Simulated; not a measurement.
# WO2 (model structure): convergence and level of theory in optics, part 2 of 2

Settings are changed, step by step, from a base run on WO2 (model structure). The structure is a model built here, which may or may not match a known phase.

DFT, PBE, plane-wave PAW, default files, scalar-relativistic, independent-particle optical response without local fields.

So far. Step 4 (Line width, 0.3 eV): The static polarisability goes from 4.30 to 4.32 Å, the least direct gap stays at 1.90 eV, the onset stays at 1.90 eV and the strongest peak goes from 8.91 to 8.86 eV, at about the same cost. Step 5 (Scissors of 0.8 eV): The static polarisability goes from 4.30 to 3.64 Å, the least direct gap goes from 1.90 to 2.70 eV, the onset goes from 1.90 to 2.70 eV and the strongest peak goes from 8.91 to 9.71 eV, at 2.3 times the base run's time.

## 7. Functional PBEsol (continued)

Level of this step: DFT, PBEsol, plane-wave PAW, default files, scalar-relativistic, independent-particle optical response without local fields.

The absorbance of the free sheet has structure finer than the step of the table below, so its rows give means over 0.5 eV, whole bins alone (the curve runs from 0 to 15 eV). Peaks (eV: height): base run 4.65: 20.2, 5.95: 10.4, 7.70: 19.2, 8.90: 23.4; functional PBEsol 4.70: 20.2, 5.90: 10.4, 7.70: 19.0, 8.90: 23.5.

The runs together. The absorbance of the free sheet by photon energy; means over each step:

```tsv
photon energy (eV)	base run (%)	functional PBEsol (%)
1.0	0	0
1.5	0.0370	0.0598
2.0	3.24	3.39
2.5	4.11	4.05
3.0	6.67	6.72
3.5	9.16	9.10
4.0	11.1	11.0
4.5	17.0	16.9
5.0	10.5	10.9
5.5	6.14	6.36
6.0	8.50	8.61
6.5	4.26	4.26
7.0	7.43	7.53
7.5	16.4	16.8
8.0	16.9	17.0
8.5	18.4	18.5
9.0	20.5	20.5
9.5	13.5	13.5
10.0	10.2	10.2
10.5	6.73	6.79
11.0	5.36	5.35
11.5	5.07	5.15
12.0	4.25	4.25
12.5	4.06	4.21
13.0	3.38	3.45
13.5	3.24	3.35
14.0	3.14	3.15
14.5	3.42	3.36
```

The static polarisability goes from 4.30 to 4.35 Å, the least direct gap goes from 1.90 to 1.88 eV, the onset goes from 1.90 to 1.88 eV and the strongest peak stays at 8.91 eV, at about the same cost.

## 8. Settings drawn wide

A setting or two is moved away from the usual value to see whether the spectrum cares.

This step: DFT, PBE, plane-wave PAW, default files, scalar-relativistic, independent-particle optical response without local fields.

The input, input.yaml:

```yaml
crystal:
  lattice:
    - [2.8341158593, -3.2e-09, 0.0]
    - [-1.4170579269, 2.454416333, 0.0]
    - [0.0, 0.0, 17.47]
  atoms:
    - { symbol: W, position: [0.0, 0.0, 0.5] }
    - { symbol: O, position: [0.3333333333, 0.6666666667, 0.4292631814] }
    - { symbol: O, position: [0.3333333333, 0.6666666667, 0.5707368186] }
kpoints:
  mp_grid: { grid: [11, 11, 1] }
scf:
  occupations: { method: fixed }
  eigensolver: { kind: davidson }
  n_extra_bands: 16
hamiltonian:
  xc: pbe
  pseudopotentials: { kind: paw }
output:
  optics:
    e_range: [0, 15]
    de: 0.05
    sigma: 0.15
    nscf_kmesh: { grid: [21, 21, 1] }
    bands: { spectra_wanted_up_to: 15 }
basis:
  precision: f64
```

Started as:

```
dft run input.yaml --threads 4 --pin off --max-ram 8192MiB --backend cpu --events-out ev --progress --plain --runs-dir out
```

Numbers of over 12 decimals in the logs are rounded to 6 here.

The program printed:

```text
[...]
Crystal: 3 atoms, lattice volume = 121.523 Å³
Basis set: ecut = 420 eV, 2387 PW (Γ)
Bands: 29, of which v1, the nominal top of the filled ones, is band 13 counted from 1 (12 counted from 0)
[...]
k-points: 16 of 121 (time reversal used)
[...]
SCF 1 converged in 9 iterations: F = -11520.520329 eV  dr2 = 6.74e-13
[...]
SCF converged after 9 iterations
Free energy (F): -11520.520329 eV
[...]
Fermi energy:    -0.824821 eV
[...]
(head of the table of spectra)
# eps_inf(xx yy zz) = 4.096289 4.096289 2.143560
# eps_inf_bands = all
# eps_inf_summed_bands(xx yy zz) = 4.049680 4.049680 2.091353
# eps_inf_completed(xx yy zz) = 4.096289 4.096289 2.143560
# k_sum = mesh_cells
# eps2_relative_error = 0.0006
# eps_inf_relative_error = 0.0040
# f_sum_n_eff(xx yy zz) = 16.998213 16.998213 16.741498 of n_electrons = 26.000000
# f_sum_n_eff_momentum_only(xx yy zz) = 14.590453 14.590453 14.376118
# n_bands = 38
# n_bands_set_by = photon_energy
# valid_up_to_ev = 20.022121
# evaluated_top_ev = 104.700000
# all_electron_strengths = true
# band_completion = completed
# lanczos_steps = 9
# wanted_up_to_ev = 15.000000
# change_inside_cells = 0.0016 (estimated)
```

Run time: 24 s. Hardware: 4 threads of Intel Xeon Platinum 8488C (Sapphire Rapids), shared host; peak memory 0.82 GiB.

Numbers from this step:

```
static polarisability along x                         : 4.305 Å
onset (0.5 % absorbance, or the direct gap if higher) : 1.902 eV
strongest absorbance peak                             : 8.911 eV
peak absorbance                                       : 23.40 %
least direct gap on the mesh                          : 1.902 eV
spectra valid up to                                   : 20.02 eV
electrons in the f-sum                                : 17.00
```

The absorbance of the free sheet has structure finer than the step of the table below, so its rows give means over 0.5 eV, whole bins alone (the curve runs from 0 to 15 eV). Peaks (eV: height): base run 4.65: 20.2, 5.95: 10.4, 7.70: 19.2, 8.90: 23.4; settings drawn wide 4.65: 20.2, 5.95: 10.4, 7.70: 19.2, 8.90: 23.4.

The runs together. Absorbance of the free sheet against photon energy; means over each step:

```tsv
photon energy (eV)	base run (%)	settings drawn wide (%)
1.0	0	0
1.5	0.0370	0.0370
2.0	3.24	3.24
2.5	4.11	4.11
3.0	6.67	6.67
3.5	9.16	9.16
4.0	11.1	11.1
4.5	17.0	17.0
5.0	10.5	10.5
5.5	6.14	6.14
6.0	8.50	8.50
6.5	4.26	4.26
7.0	7.43	7.43
7.5	16.4	16.4
8.0	16.9	16.9
8.5	18.4	18.4
9.0	20.5	20.5
9.5	13.5	13.5
10.0	10.2	10.2
10.5	6.73	6.73
11.0	5.36	5.36
11.5	5.07	5.07
12.0	4.25	4.25
12.5	4.06	4.06
13.0	3.38	3.38
13.5	3.24	3.24
14.0	3.14	3.14
14.5	3.42	3.42
```

The static polarisability stays at 4.30 Å, the least direct gap stays at 1.90 eV, the onset stays at 1.90 eV and the strongest peak stays at 8.91 eV, at about the same cost.

## 9. The ladder

Missteps, static runs and runs along another axis are left out of this table.

Times are for 4 threads of Intel Xeon Platinum 8488C (Sapphire Rapids), shared host. The series side by side:

```tsv
no.	run	static polarisability along x (Å)	onset (0.5 % absorbance, or the direct gap if higher) (eV)	strongest absorbance peak (eV)	time	memory (GiB)
1	spectrum	4.305	1.902	8.911	24 s	0.82
2	line width, 0.3 eV	4.315	1.902	8.857	25 s	0.77
3	scissors of 0.8 eV	3.638	2.702	9.710	54 s	0.84
4	functional PBEsol	4.346	1.877	8.907	24 s	0.85
5	settings drawn wide	4.305	1.902	8.911	24 s	0.82
```

## 10. Results

* static polarisability along x: 4.30 Å
* onset (0.5 % absorbance, or the direct gap if higher): 1.90 eV
* strongest absorbance peak: 8.91 eV
* peak absorbance: 23.4 %

The static polarisability, missteps apart, moves most in “scissors of 0.8 eV” (-15 %). It changes by under 1 % in “functional PBEsol”, “line width, 0.3 eV” and “settings drawn wide”. Lines 0.15 eV wide carry a tail of absorption under the direct gap, past the threshold already at 1.76 eV. Across the runs of step 9 the static polarisability along x runs from 3.64 Å (scissors of 0.8 eV) to 4.35 Å (functional PBEsol), while the wall time spans a factor of 2.3. Excitons and phonon-assisted transitions are missing, and so are local fields; PBE gaps are as a rule too small, which pulls the onset down and the polarisability up. In the base run ε includes the program's bounded estimate of what the bands above those summed add. Spin-orbit coupling is left out although heavy atoms are present. In the base run the cell is 17.5 Å high, and the in-plane polarisability is (ε − 1) times that height over 4π; a run in another cell uses its own height.

[Logs are printed without paths, hosts, clocks, repeated set-up lines and the standing remarks that a program may print on its own settings, such as how far it seeks lower states.]

[Hosts, paths, dates, database ids (printed as entryN), source tags and the programs' standing remarks are cut or masked in the printed files.]
